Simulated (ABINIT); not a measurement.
# Beyond one shot: MoS2 (P6_3/mmc)

How far does self-consistency move the gap of MoS2 (P6_3/mmc)?

Main program and level: ABINIT 10.8.3; PBE and many-body steps on it, plane waves.

This is a report of a sequence of runs, with most program output left out.

The database entry behind the starting cell differs from later determinations by our own check (about 0.3 % long), so it need not match the best structure at ambient conditions.

### Step 1. The starting structure

The structure is hexagonal, space group P6_3/mmc (No. 194). Conventional cell: a = 3.169 Å, b = 3.169 Å, c = 12.324 Å, α = 90.00°, β = 90.00°, γ = 120.00°. Mo has 6 S at 2.41 Å nearest. Nearest to S lie 3 Mo at 2.41 Å. Farther neighbours and most contacts between anions are not listed.

The cell and positions come from the Crystallography Open Database and are kept as given unless a step says otherwise.

### Step 2. Empty states on the mesh, 3×3×1 mesh, 116 bands

This step: ABINIT 10.8.3; DFT, PBE, plane waves, norm-conserving pseudopotentials.

The sums over transitions need many empty states on a uniform mesh; this step solves for them.

Contents of run.abi:

```
acell 3*1.0 Angstrom
rprim 
  3.169000000004 -0.000000000001 0.000000000000
  -1.584500000001 2.744434504597 0.000000000000
  0.000000000000 0.000000000000 12.324000000000
ntypat 2
znucl 42 16
natom 6
typat 1 1 2 2 2 2
xred 
  0.333333333333 0.666666666667 0.250000000000
  0.666666666667 0.333333333333 0.750000000000
  0.333333333333 0.666666666667 0.623000000000
  0.666666666667 0.333333333333 0.123000000000
  0.333333333333 0.666666666667 0.877000000000
  0.666666666667 0.333333333333 0.377000000000
pp_dirpath "pseudos"
pseudos "Mo.upf, S.upf"
ecut 36
ngkpt 3 3 1
nshiftk 1
shiftk 0 0 0
kptopt 1
chksymbreak 0
iscf -2
irdden 1
istwfk *1
nband 116
nbdbuf 10
tolwfr 1e-09
nstep 60
prtvol 0
indata_prefix "in"
outdata_prefix "out"
tmpdata_prefix "tmp"
```

The run is started by

```bash
$ OMP_NUM_THREADS=2 mpirun -n 3 abinit run.abi > log
```

Elapsed: 35 s, on 3 MPI ranks of Arm Neoverse N1, shared host; peak memory 0.3 GiB; 2.6 min of CPU time.

This step gave:

```
gap                                                           : 1.052 eV
k of the valence top                                          : 0, 0, 0
k of the conduction bottom                                    : 0.3333, 0.3333, 0
least direct gap                                              : 1.654 eV
k points computed                                             : 3
lowest point of the top converged band, above the valence top : 37.23 eV
```

On this mesh the gap is 1.052 eV.

The density comes from a self-consistent run that is not shown.

### Step 3. Screening, 3×3×1 mesh, 106 bands, screening to 108.8 eV

The RPA dielectric matrix is built and inverted for each q.

This step: RPA screening on PBE, plane waves, norm-conserving pseudopotentials.

Edit run.abi of step 2 so:

```diff
@@ -24,10 +24,11 @@
 chksymbreak 0
-iscf -2
-irdden 1
 istwfk *1
-nband 116
-nbdbuf 10
-tolwfr 1e-09
-nstep 60
-prtvol 0
+occopt 1
+irdwfk 1
+optdriver 3
+nband 106
+ecuteps 4
+inclvkb 2
+awtr 1
+symchi 1
 indata_prefix "in"
```

The run is started by

```bash
$ OMP_NUM_THREADS=1 mpirun -n 8 abinit run.abi > log
```

Elapsed: 21 s, on 8 MPI ranks; peak memory 1.6 GiB; 2.7 min of CPU time.

Numbers from this step:

```
ε∞ with local fields, on this mesh, along the program's q direction : 17.35
the same without local fields                                       : 19.54
plasma frequency                                                    : 25.86 eV
plane waves in the screening matrix                                 : 291
```

Local fields lower ε∞ by 11 %. On a Γ-centred mesh this coarse the value itself is usually too large, while a short band sum pulls it down.

### Step 4. G0W0

The self-energy is evaluated for the states that the input lists, and the levels follow from it, in one-shot runs by the linearised quasiparticle equation.

This step: G0W0 on PBE, plane waves, norm-conserving pseudopotentials.

Edit run.abi of step 3 so:

```diff
@@ -27,8 +27,17 @@
 irdwfk 1
-optdriver 3
+optdriver 4
 nband 106
+gwcalctyp 0
+ecutsigx 36
+symsigma 1
+nkptgw 2
+kptgw 
+  0.0000000000 0.0000000000 0.0000000000
+  0.3333333333 0.3333333333 0.0000000000
+bdgw 
+  25 28
+  25 28
 ecuteps 4
-inclvkb 2
-awtr 1
-symchi 1
+irdscr 1
+ppmodel 1
 indata_prefix "in"
```

Wall time 9.8 s (8 MPI ranks); peak memory 1.1 GiB; 77 s of CPU time.

Numbers from this step:

```yaml
g0w0_gap_on_the_points_computed: 1.733 eV
starting_gap_on_the_mesh: 1.052 eV
k_of_the_valence_top: 0, 0, 0
k_of_the_conduction_bottom: 0.3333, 0.3333, 0
z_at_the_valence_top: 0.774
z_at_the_conduction_bottom: 0.773
least_direct_g0w0_gap_on_the_computed_points: 2.307 eV
```

The gap on the mesh goes from 1.05 eV to 1.73 eV, a correction of +0.68 eV.

### Step 5. QSGW, cycle 1

This step: QSGW on PBE, plane waves, norm-conserving pseudopotentials.

Edit run.abi of step 4 so:

```diff
@@ -29,12 +29,14 @@
 nband 106
-gwcalctyp 0
+gwcalctyp 28
 ecutsigx 36
-symsigma 1
-nkptgw 2
+symsigma 0
+nkptgw 3
 kptgw 
   0.0000000000 0.0000000000 0.0000000000
+  0.3333333333 0.0000000000 0.0000000000
   0.3333333333 0.3333333333 0.0000000000
 bdgw 
-  25 28
-  25 28
+  13 34
+  13 34
+  13 34
 ecuteps 4
@@ -42,2 +44,3 @@
 ppmodel 1
+rhoqpmix 0.3
 indata_prefix "in"
```

Elapsed: 41 s, on 8 MPI ranks; peak memory 2.5 GiB; 5.4 min of CPU time.

Numbers from this step:

| Quantity | Value |
| --- | --- |
| quasiparticle gap on the points computed | 1.922 eV |
| gap of the density functional on the mesh | 1.052 eV |
| k of the valence top | 0, 0, 0 |
| k of the conduction bottom | 0.3333, 0.3333, 0 |
| Z at the valence top | 1 |
| Z at the conduction bottom | 1 |
| least direct quasiparticle gap on the computed points | 2.501 eV |

Against G0W0 in ABINIT (3×3×1 mesh, 106 bands, screening to 108.8 eV, Godby-Needs plasmon pole), the gap moves by +0.189 eV.

### Step 6. Screening, 3×3×1 mesh, 106 bands, screening to 108.8 eV

This step: RPA screening on PBE, plane waves, norm-conserving pseudopotentials.

Edit run.abi of step 5 so:

```diff
@@ -27,20 +27,13 @@
 irdwfk 1
-optdriver 4
+optdriver 3
 nband 106
+ecuteps 4
+inclvkb 2
+awtr 1
+symchi 1
 gwcalctyp 28
-ecutsigx 36
-symsigma 0
-nkptgw 3
-kptgw 
-  0.0000000000 0.0000000000 0.0000000000
-  0.3333333333 0.0000000000 0.0000000000
-  0.3333333333 0.3333333333 0.0000000000
-bdgw 
-  13 34
-  13 34
-  13 34
-ecuteps 4
-irdscr 1
-ppmodel 1
-rhoqpmix 0.3
+mbpt_sciss 0.760 eV
+nqptdm 1
+qptdm 
+  0 0 0
 indata_prefix "in"
```

The job ended after 16 s (8 MPI ranks; peak memory 1.6 GiB).

This step gave:

* ε∞ with local fields, on this mesh, along the program's q direction: 14.07
* the same without local fields: 15.54
* plasma frequency: 25.86 eV
* plane waves in the screening matrix: 291

This screening uses the functional's bands under a rigid shift, the mean opening of the cycle before.

### Step 7. Screening, 3×3×1 mesh, 106 bands, screening to 108.8 eV

This step: RPA screening on PBE from quasiparticle energies and orbitals, plane waves, norm-conserving pseudopotentials.

Edit run.abi of step 6 so:

```diff
@@ -33,7 +33,8 @@
 symchi 1
+irdqps 1
 gwcalctyp 28
-mbpt_sciss 0.760 eV
-nqptdm 1
+nqptdm 2
 qptdm 
-  0 0 0
+  0.3333333333 0.0000000000 0.0000000000
+  0.3333333333 0.3333333333 0.0000000000
 indata_prefix "in"
```

Contents of mrgscr.stdin:

```
2
merged
q0_SCR
out_SCR
1
```

The run is started by

```bash
$ OMP_NUM_THREADS=1 mpirun -n 8 abinit run.abi > log; mrgscr < mrgscr.stdin
```

Elapsed: 11 s, on 8 MPI ranks; peak memory 1.2 GiB; 89 s of CPU time.

This step gave:

```
plasma frequency                    : 25.86 eV
plane waves in the screening matrix : 291
```

This screening reads the quasiparticle levels of the cycle before.

### Step 8. QSGW, cycle 2

The corrected levels of the last cycle go back in.

This step: QSGW on PBE, plane waves, norm-conserving pseudopotentials.

Edit run.abi of step 7 so:

```diff
@@ -27,14 +27,21 @@
 irdwfk 1
-optdriver 3
+optdriver 4
 nband 106
-ecuteps 4
-inclvkb 2
-awtr 1
-symchi 1
-irdqps 1
 gwcalctyp 28
-nqptdm 2
-qptdm 
+ecutsigx 36
+symsigma 0
+nkptgw 3
+kptgw 
+  0.0000000000 0.0000000000 0.0000000000
   0.3333333333 0.0000000000 0.0000000000
   0.3333333333 0.3333333333 0.0000000000
+bdgw 
+  13 34
+  13 34
+  13 34
+ecuteps 4
+irdscr 1
+ppmodel 1
+irdqps 1
+rhoqpmix 0.3
 indata_prefix "in"
```

The run is started by

```bash
$ OMP_NUM_THREADS=1 mpirun -n 8 abinit run.abi > log
```

Run time: 45 s. Hardware: 8 MPI ranks; peak memory 2.6 GiB; 5.9 min of CPU time.

Numbers from this step:

| Property | Result |
| --- | --- |
| quasiparticle gap on the points computed | 1.518 eV |
| gap of the density functional on the mesh | 1.052 eV |
| k of the valence top | 0, 0, 0 |
| k of the conduction bottom | 0.3333, 0.3333, 0 |
| least direct quasiparticle gap on the computed points | 2.369 eV |

Against the cycle before, the gap moves by −0.404 eV.

### Step 9. Screening, 3×3×1 mesh, 106 bands, screening to 108.8 eV

This step: RPA screening on PBE, plane waves, norm-conserving pseudopotentials.

Edit run.abi of step 8 so:

```diff
@@ -27,21 +27,13 @@
 irdwfk 1
-optdriver 4
+optdriver 3
 nband 106
+ecuteps 4
+inclvkb 2
+awtr 1
+symchi 1
 gwcalctyp 28
-ecutsigx 36
-symsigma 0
-nkptgw 3
-kptgw 
-  0.0000000000 0.0000000000 0.0000000000
-  0.3333333333 0.0000000000 0.0000000000
-  0.3333333333 0.3333333333 0.0000000000
-bdgw 
-  13 34
-  13 34
-  13 34
-ecuteps 4
-irdscr 1
-ppmodel 1
-irdqps 1
-rhoqpmix 0.3
+mbpt_sciss 0.740 eV
+nqptdm 1
+qptdm 
+  0 0 0
 indata_prefix "in"
```

Run time: 17 s. Hardware: 8 MPI ranks; peak memory 1.6 GiB; 2.2 min of CPU time.

This step gave:

| Item | Value |
| --- | --- |
| ε∞ with local fields, on this mesh, along the program's q direction | 14.14 |
| the same without local fields | 15.62 |
| plasma frequency | 25.86 eV |
| plane waves in the screening matrix | 291 |

This screening uses the functional's bands under a rigid shift, the mean opening of the cycle before.

### Step 10. Screening, 3×3×1 mesh, 106 bands, screening to 108.8 eV

This step: RPA screening on PBE from quasiparticle energies and orbitals, plane waves, norm-conserving pseudopotentials.

Edit run.abi of step 9 so:

```diff
@@ -33,7 +33,8 @@
 symchi 1
+irdqps 1
 gwcalctyp 28
-mbpt_sciss 0.740 eV
-nqptdm 1
+nqptdm 2
 qptdm 
-  0 0 0
+  0.3333333333 0.0000000000 0.0000000000
+  0.3333333333 0.3333333333 0.0000000000
 indata_prefix "in"
```

mrgscr.stdin is that of step 7.

The run is started by

```bash
$ OMP_NUM_THREADS=1 mpirun -n 8 abinit run.abi > log; mrgscr < mrgscr.stdin
```

The job ended after 11 s (8 MPI ranks; peak memory 1.2 GiB).

Numbers from this step:

```yaml
plasma_frequency: 25.86 eV
plane_waves_in_the_screening_matrix: 291
```

This screening reads the quasiparticle levels of the cycle before.

### Step 11. QSGW, cycle 3

This step: QSGW on PBE, plane waves, norm-conserving pseudopotentials.

Edit run.abi of step 10 so:

```diff
@@ -27,14 +27,21 @@
 irdwfk 1
-optdriver 3
+optdriver 4
 nband 106
-ecuteps 4
-inclvkb 2
-awtr 1
-symchi 1
-irdqps 1
 gwcalctyp 28
-nqptdm 2
-qptdm 
+ecutsigx 36
+symsigma 0
+nkptgw 3
+kptgw 
+  0.0000000000 0.0000000000 0.0000000000
   0.3333333333 0.0000000000 0.0000000000
   0.3333333333 0.3333333333 0.0000000000
+bdgw 
+  13 34
+  13 34
+  13 34
+ecuteps 4
+irdscr 1
+ppmodel 1
+irdqps 1
+rhoqpmix 0.3
 indata_prefix "in"
```

The run is started by

```bash
$ OMP_NUM_THREADS=1 mpirun -n 8 abinit run.abi > log
```

Elapsed: 44 s, on 8 MPI ranks; peak memory 2.6 GiB; 5.9 min of CPU time.

This step gave:

```
quasiparticle gap on the points computed              : 1.525 eV
gap of the density functional on the mesh             : 1.052 eV
k of the valence top                                  : 0, 0, 0
k of the conduction bottom                            : 0.3333, 0.3333, 0
least direct quasiparticle gap on the computed points : 2.362 eV
```

Against the cycle before, the gap moves by +0.007 eV.

### Step 12. Screening, 3×3×1 mesh, 106 bands, screening to 108.8 eV

This step: RPA screening on PBE, plane waves, norm-conserving pseudopotentials.

Edit run.abi of step 11 so:

```diff
@@ -27,21 +27,13 @@
 irdwfk 1
-optdriver 4
+optdriver 3
 nband 106
+ecuteps 4
+inclvkb 2
+awtr 1
+symchi 1
 gwcalctyp 28
-ecutsigx 36
-symsigma 0
-nkptgw 3
-kptgw 
-  0.0000000000 0.0000000000 0.0000000000
-  0.3333333333 0.0000000000 0.0000000000
-  0.3333333333 0.3333333333 0.0000000000
-bdgw 
-  13 34
-  13 34
-  13 34
-ecuteps 4
-irdscr 1
-ppmodel 1
-irdqps 1
-rhoqpmix 0.3
+mbpt_sciss 0.745 eV
+nqptdm 1
+qptdm 
+  0 0 0
 indata_prefix "in"
```

Wall time 17 s (8 MPI ranks); peak memory 1.6 GiB; 2.2 min of CPU time.

Numbers from this step:

- ε∞ with local fields, on this mesh, along the program's q direction: 14.12
- the same without local fields: 15.60
- plasma frequency: 25.86 eV
- plane waves in the screening matrix: 291

This screening uses the functional's bands under a rigid shift, the mean opening of the cycle before.

### Step 13. Screening, 3×3×1 mesh, 106 bands, screening to 108.8 eV

This step: RPA screening on PBE from quasiparticle energies and orbitals, plane waves, norm-conserving pseudopotentials.

Edit run.abi of step 12 so:

```diff
@@ -33,7 +33,8 @@
 symchi 1
+irdqps 1
 gwcalctyp 28
-mbpt_sciss 0.745 eV
-nqptdm 1
+nqptdm 2
 qptdm 
-  0 0 0
+  0.3333333333 0.0000000000 0.0000000000
+  0.3333333333 0.3333333333 0.0000000000
 indata_prefix "in"
```

mrgscr.stdin is that of step 10.

The run is started by

```bash
$ OMP_NUM_THREADS=1 mpirun -n 8 abinit run.abi > log; mrgscr < mrgscr.stdin
```

Run time: 11 s. Hardware: 8 MPI ranks; peak memory 1.2 GiB.

Numbers from this step:

```yaml
plasma_frequency: 25.86 eV
plane_waves_in_the_screening_matrix: 291
```

This screening reads the quasiparticle levels of the cycle before.

### Step 14. QSGW, cycle 4

This step: QSGW on PBE, plane waves, norm-conserving pseudopotentials.

Edit run.abi of step 13 so:

```diff
@@ -27,14 +27,21 @@
 irdwfk 1
-optdriver 3
+optdriver 4
 nband 106
-ecuteps 4
-inclvkb 2
-awtr 1
-symchi 1
-irdqps 1
 gwcalctyp 28
-nqptdm 2
-qptdm 
+ecutsigx 36
+symsigma 0
+nkptgw 3
+kptgw 
+  0.0000000000 0.0000000000 0.0000000000
   0.3333333333 0.0000000000 0.0000000000
   0.3333333333 0.3333333333 0.0000000000
+bdgw 
+  13 34
+  13 34
+  13 34
+ecuteps 4
+irdscr 1
+ppmodel 1
+irdqps 1
+rhoqpmix 0.3
 indata_prefix "in"
```

The run is started by

```bash
$ OMP_NUM_THREADS=1 mpirun -n 8 abinit run.abi > log
```

The job ended after 46 s (8 MPI ranks; peak memory 2.6 GiB).

Numbers from this step:

```
quasiparticle gap on the points computed              : 1.635 eV
gap of the density functional on the mesh             : 1.052 eV
k of the valence top                                  : 0, 0, 0
k of the conduction bottom                            : 0.3333, 0.3333, 0
least direct quasiparticle gap on the computed points : 2.388 eV
```

Against the cycle before, the gap moves by +0.110 eV.

### Step 15. Screening, 3×3×1 mesh, 106 bands, screening to 108.8 eV

This step: RPA screening on PBE, plane waves, norm-conserving pseudopotentials.

Edit run.abi of step 14 so:

```diff
@@ -27,21 +27,13 @@
 irdwfk 1
-optdriver 4
+optdriver 3
 nband 106
+ecuteps 4
+inclvkb 2
+awtr 1
+symchi 1
 gwcalctyp 28
-ecutsigx 36
-symsigma 0
-nkptgw 3
-kptgw 
-  0.0000000000 0.0000000000 0.0000000000
-  0.3333333333 0.0000000000 0.0000000000
-  0.3333333333 0.3333333333 0.0000000000
-bdgw 
-  13 34
-  13 34
-  13 34
-ecuteps 4
-irdscr 1
-ppmodel 1
-irdqps 1
-rhoqpmix 0.3
+mbpt_sciss 0.747 eV
+nqptdm 1
+qptdm 
+  0 0 0
 indata_prefix "in"
```

The job ended after 17 s (8 MPI ranks; peak memory 1.6 GiB; 2.2 min of CPU time).

This step gave:

```yaml
eps_infinity_with_local_fields_on_this_mesh_along_the_program_s_q_direction: 14.12
the_same_without_local_fields: 15.59
plasma_frequency: 25.86 eV
plane_waves_in_the_screening_matrix: 291
```

This screening uses the functional's bands under a rigid shift, the mean opening of the cycle before.

### Step 16. Screening, 3×3×1 mesh, 106 bands, screening to 108.8 eV

This step: RPA screening on PBE from quasiparticle energies and orbitals, plane waves, norm-conserving pseudopotentials.

Edit run.abi of step 15 so:

```diff
@@ -33,7 +33,8 @@
 symchi 1
+irdqps 1
 gwcalctyp 28
-mbpt_sciss 0.747 eV
-nqptdm 1
+nqptdm 2
 qptdm 
-  0 0 0
+  0.3333333333 0.0000000000 0.0000000000
+  0.3333333333 0.3333333333 0.0000000000
 indata_prefix "in"
```

mrgscr.stdin is that of step 13.

The run is started by

```bash
$ OMP_NUM_THREADS=1 mpirun -n 8 abinit run.abi > log; mrgscr < mrgscr.stdin
```

Run time: 12 s. Hardware: 8 MPI ranks; peak memory 1.2 GiB; 93 s of CPU time.

This step gave:

| Quantity | Value |
| --- | --- |
| plasma frequency | 25.86 eV |
| plane waves in the screening matrix | 291 |

This screening reads the quasiparticle levels of the cycle before.

### Step 17. QSGW, cycle 5

This step: QSGW on PBE, plane waves, norm-conserving pseudopotentials.

Edit run.abi of step 16 so:

```diff
@@ -27,14 +27,21 @@
 irdwfk 1
-optdriver 3
+optdriver 4
 nband 106
-ecuteps 4
-inclvkb 2
-awtr 1
-symchi 1
-irdqps 1
 gwcalctyp 28
-nqptdm 2
-qptdm 
+ecutsigx 36
+symsigma 0
+nkptgw 3
+kptgw 
+  0.0000000000 0.0000000000 0.0000000000
   0.3333333333 0.0000000000 0.0000000000
   0.3333333333 0.3333333333 0.0000000000
+bdgw 
+  13 34
+  13 34
+  13 34
+ecuteps 4
+irdscr 1
+ppmodel 1
+irdqps 1
+rhoqpmix 0.3
 indata_prefix "in"
```

The run is started by

```bash
$ OMP_NUM_THREADS=1 mpirun -n 8 abinit run.abi > log
```

Wall time 49 s (8 MPI ranks); peak memory 2.6 GiB; 6.5 min of CPU time.

Numbers from this step:

- quasiparticle gap on the points computed: 1.616 eV
- gap of the density functional on the mesh: 1.052 eV
- k of the valence top: 0, 0, 0
- k of the conduction bottom: 0.3333, 0.3333, 0
- least direct quasiparticle gap on the computed points: 2.378 eV

Against the cycle before, the gap moves by −0.019 eV.

### Step 18. Screening, 3×3×1 mesh, 106 bands, screening to 108.8 eV

This step: RPA screening on PBE, plane waves, norm-conserving pseudopotentials.

Edit run.abi of step 17 so:

```diff
@@ -27,21 +27,13 @@
 irdwfk 1
-optdriver 4
+optdriver 3
 nband 106
+ecuteps 4
+inclvkb 2
+awtr 1
+symchi 1
 gwcalctyp 28
-ecutsigx 36
-symsigma 0
-nkptgw 3
-kptgw 
-  0.0000000000 0.0000000000 0.0000000000
-  0.3333333333 0.0000000000 0.0000000000
-  0.3333333333 0.3333333333 0.0000000000
-bdgw 
-  13 34
-  13 34
-  13 34
-ecuteps 4
-irdscr 1
-ppmodel 1
-irdqps 1
-rhoqpmix 0.3
+mbpt_sciss 0.742 eV
+nqptdm 1
+qptdm 
+  0 0 0
 indata_prefix "in"
```

Elapsed: 17 s, on 8 MPI ranks; peak memory 1.6 GiB; 2.3 min of CPU time.

This step gave:

| Quantity | Value |
| --- | --- |
| ε∞ with local fields, on this mesh, along the program's q direction | 14.13 |
| the same without local fields | 15.61 |
| plasma frequency | 25.86 eV |
| plane waves in the screening matrix | 291 |

This screening uses the functional's bands under a rigid shift, the mean opening of the cycle before.

### Step 19. Screening, 3×3×1 mesh, 106 bands, screening to 108.8 eV

This step: RPA screening on PBE from quasiparticle energies and orbitals, plane waves, norm-conserving pseudopotentials.

Edit run.abi of step 18 so:

```diff
@@ -33,7 +33,8 @@
 symchi 1
+irdqps 1
 gwcalctyp 28
-mbpt_sciss 0.742 eV
-nqptdm 1
+nqptdm 2
 qptdm 
-  0 0 0
+  0.3333333333 0.0000000000 0.0000000000
+  0.3333333333 0.3333333333 0.0000000000
 indata_prefix "in"
```

mrgscr.stdin is that of step 16.

The run is started by

```bash
$ OMP_NUM_THREADS=1 mpirun -n 8 abinit run.abi > log; mrgscr < mrgscr.stdin
```

It took 12 s on 8 MPI ranks; peak memory 1.2 GiB.

Numbers from this step:

| Property | Result |
| --- | --- |
| plasma frequency | 25.86 eV |
| plane waves in the screening matrix | 291 |

This screening reads the quasiparticle levels of the cycle before.

(Part 1 of 2 ends here.)

[Paths, hosts, dates, memory and timing lines, banners, echoed tables and standing remarks are left out of the program output.]

[Logs are printed without paths, hosts, clocks, repeated set-up lines and the standing remarks that a program may print on its own settings, such as how far it seeks lower states.]

[Runs of the session that timed out or met a known fault of the program may be left out.]

[Hosts, paths, dates, database ids (printed as entryN), source tags and the programs' standing remarks are cut or masked in the printed files.]

[G0W0 gaps are taken among the corrected bands and points alone; a level outside them can change the order at an edge.]

[Where the unnamed code stands beside ABINIT at settings called matched, ABINIT's density can come from a denser mesh and the files from another edition; pairs whose starting gaps differed by over 0.03 eV were left out, so agreement reads better than it is.]
